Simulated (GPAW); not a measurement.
# Local fields in the dielectric function of SnTe (Fm-3m), part 2 of 2

What do local fields and a kernel do to the response of SnTe (Fm-3m)?

GPAW 26.7.0; PBE and many-body steps on it, plane waves.

So far. Step 4 (ALDA response): The static value is 95.80. Step 5 (RPA response, local-field cutoff (8×8×8 mesh, 83 bands …): The static value is 97.27.

The database entry behind the starting cell differs from later determinations by our own check (about 0.3 % short), so it need not match the best structure at ambient conditions.

## Step 6: RPA response, fewer bands (8×8×8 mesh, 12 bands, screening to 50 eV, broadening 0.2 eV)

Level of this step: linear response, RPA, on PBE, plane waves, PAW (GPAW).

File run.py:

```python
import json
import numpy as np
from gpaw.mpi import world
from gpaw.response.df import DielectricFunction

df = DielectricFunction('full.gpw',
    ecut=50,
    nbands=12,
    eta=0.2,
    frequencies={'type': 'nonlinear', 'domega0': 0.05, 'omega2': 10.0},
    intraband=False,
    txt='df.txt')
res = {'optical': {}, 'eels': []}
for d in 'x':
    y0, y = df.get_dielectric_function(direction=d, xc='RPA', filename=None)
    res['optical'][d] = [y0.real, y0.imag, y.real, y.imag]
res['w'] = df.get_frequencies()
for q_c in []:
    res['eels'].append(df.get_eels_spectrum(q_c=q_c, xc='RPA', filename=None))

if world.rank == 0:
    with open('result.json', 'w') as f:
        json.dump(res, f, default=lambda x: x.tolist())
```

Run with:

```
mpirun -n 4 gpaw python run.py
```

Numbers of over 12 decimals in the logs are rounded to 6 here.

The log of the run:

```text
Using integrator: PointIntegrator
NonLinearFrequencyDescriptor(from 0.000 to 27.020 eV, 256 points)
Nonperiodic BCs:  [False False False]
Using integrator: PointIntegrator
NonLinearFrequencyDescriptor(from 0.000 to 27.020 eV, 256 points)
Nonperiodic BCs:  [False False False]

Calculating chi0 body with:
    Ground state adapter containing:
    Number of spins: 1
    Number of kpoints: 512
    Number of irreducible kpoints: 29
    Number of completely occupied states: 10
    Number of partially occupied states: 10
    Occupied states memory: 2.109375 M / cpu

[...]
Number of spins: 1
    Number of kpoints: 512
    Number of irreducible kpoints: 29
    Number of completely occupied states: 10
    Number of partially occupied states: 10
    Occupied states memory: 2.109375 M / cpu

    Linear response parametrization:
    Number of frequency points: 256
    Planewave cutoff: 50.0
    Number of bands: 12
    Number of planewaves: 59
    Broadening (eta): 0.2
Integrating chi0 head and wings.

Symmetries of q_c:
    Direct symmetries (Uq -> q): 48
    Indirect symmetries (TUq -> q): 0
In total 48 allowed symmetries.

  [... matrices ...]
29 groups of equivalent kpoints. 94.3359375% reduction.

Integral kind: spectral function wings
```

The job ended after 3.1 s (4 MPI ranks of AMD EPYC 9R45, shared host; peak memory 0.59 GiB).

Numbers from this step:

```yaml
eps_at_zero_frequency: 93.10
the_same_without_local_fields: 96.24
```

## Step 7: RPA response, scissors (8×8×8 mesh, 83 bands, screening to 50 eV, broadening 0.2 eV)

run.py, as its differences from that of step 6:

```diff
@@ -7,3 +7,3 @@
     ecut=50,
-    nbands=12,
+    nbands=83,
     eta=0.2,
@@ -11,2 +11,3 @@
     intraband=False,
+    eshift=1.0,
     txt='df.txt')
```

Run with:

```
mpirun -n 4 gpaw python run.py
```

The log of the run:

```text
Using integrator: PointIntegrator
NonLinearFrequencyDescriptor(from 0.000 to 81.981 eV, 374 points)
Nonperiodic BCs:  [False False False]
Using integrator: PointIntegrator
NonLinearFrequencyDescriptor(from 0.000 to 81.981 eV, 374 points)
Nonperiodic BCs:  [False False False]

Calculating chi0 body with:
    Ground state adapter containing:
    Number of spins: 1
    Number of kpoints: 512
    Number of irreducible kpoints: 29
    Number of completely occupied states: 10
    Number of partially occupied states: 10
    Occupied states memory: 2.109375 M / cpu

[...]
Number of spins: 1
    Number of kpoints: 512
    Number of irreducible kpoints: 29
    Number of completely occupied states: 10
    Number of partially occupied states: 10
    Occupied states memory: 2.109375 M / cpu

    Linear response parametrization:
    Number of frequency points: 374
    Planewave cutoff: 50.0
    Number of bands: 83
    Number of planewaves: 59
    Broadening (eta): 0.2
Integrating chi0 head and wings.

Symmetries of q_c:
    Direct symmetries (Uq -> q): 48
    Indirect symmetries (TUq -> q): 0
In total 48 allowed symmetries.

  [... matrices ...]
29 groups of equivalent kpoints. 94.3359375% reduction.

Integral kind: spectral function wings
```

Wall time 4.3 s (4 MPI ranks); peak memory 1.2 GiB.

Numbers from this step:

```
ε at zero frequency           : 49.78
the same without local fields : 51.47
```

The static value is 49.78.

## Step 8: RPA response, unknown integration mode (8×8×8 mesh, 83 bands, screening to 30 eV, broadening 0.2 eV)

run.py, as its differences from that of step 7:

```diff
@@ -6,3 +6,3 @@
 df = DielectricFunction('full.gpw',
-    ecut=50,
+    ecut=30,
     nbands=83,
@@ -11,3 +11,3 @@
     intraband=False,
-    eshift=1.0,
+    integrationmode='gaussian',
     txt='df.txt')
```

Run with:

```
mpirun -n 4 gpaw python run.py
```

The log of the run:

```text

--- the script ended with ---
ValueError: Integration mode "gaussian" not implemented.
```

Run time: 12 s. Hardware: 4 MPI ranks; peak memory 0.6 GiB.

The run stopped with an error after 12 s.

The program's words: ValueError: Integration mode "gaussian" not implemented.

The fault put into this input: unknown integration mode.

## Step 9: The runs together

Times are wall times on 4 MPI ranks of AMD EPYC 9R45, shared host, good to a factor of about two.

| run | ε(0) | without local fields | time |
| --- | --- | --- | --- |
| RPA response | 94.36 | 97.81 | 14 s |
| ALDA response | 95.80 | 97.81 | 6.7 s |
| RPA response, local-field cutoff (8×8×8 mesh, 83 bands, screening to 15 eV, broadening 0.2 eV) | 97.27 | 97.81 | 5.3 s |
| RPA response, fewer bands (8×8×8 mesh, 12 bands, screening to 50 eV, broadening 0.2 eV) | 93.10 | 96.24 | 3.1 s |
| RPA response, scissors (8×8×8 mesh, 83 bands, screening to 50 eV, broadening 0.2 eV) | 49.78 | 51.47 | 4.3 s |

## Step 10: Outcome

| Property | Result |
| --- | --- |
| RPA response | ε(0) 94.36 |
| ALDA response | ε(0) 95.80 |
| RPA response, local-field cutoff (8×8×8 mesh, 83 bands, screening to 15 eV, broadening 0.2 eV) | ε(0) 97.27 |
| RPA response, fewer bands (8×8×8 mesh, 12 bands, screening to 50 eV, broadening 0.2 eV) | ε(0) 93.10 |
| RPA response, scissors (8×8×8 mesh, 83 bands, screening to 50 eV, broadening 0.2 eV) | ε(0) 49.78 |

In words: In the optical limit the electronic ε(0) is 94.36, against 97.81 without local fields. ALDA response: ε(0) = 95.80. RPA response, local-field cutoff (8×8×8 mesh, 83 bands, screening to 15 eV, broadening 0.2 eV): ε(0) = 97.27. RPA response, fewer bands (8×8×8 mesh, 12 bands, screening to 50 eV, broadening 0.2 eV): ε(0) = 93.10. RPA response, scissors (8×8×8 mesh, 83 bands, screening to 50 eV, broadening 0.2 eV): ε(0) = 49.78. ε(0) converges slowly with a Γ-centred mesh, and this one is not shown settled. Unless a shift is named, the levels are those of the density functional, and only a kernel with a long-range part can bind an exciton.

[Paths, hosts, dates, memory and timing lines, banners, echoed tables and standing remarks are left out of the program output.]

[Logs are printed without paths, hosts, clocks, repeated set-up lines and the standing remarks that a program may print on its own settings, such as how far it seeks lower states.]

[Runs of the session that timed out or met a known fault of the program may be left out.]

[Hosts, paths, dates, database ids (printed as entryN), source tags and the programs' standing remarks are cut or masked in the printed files.]
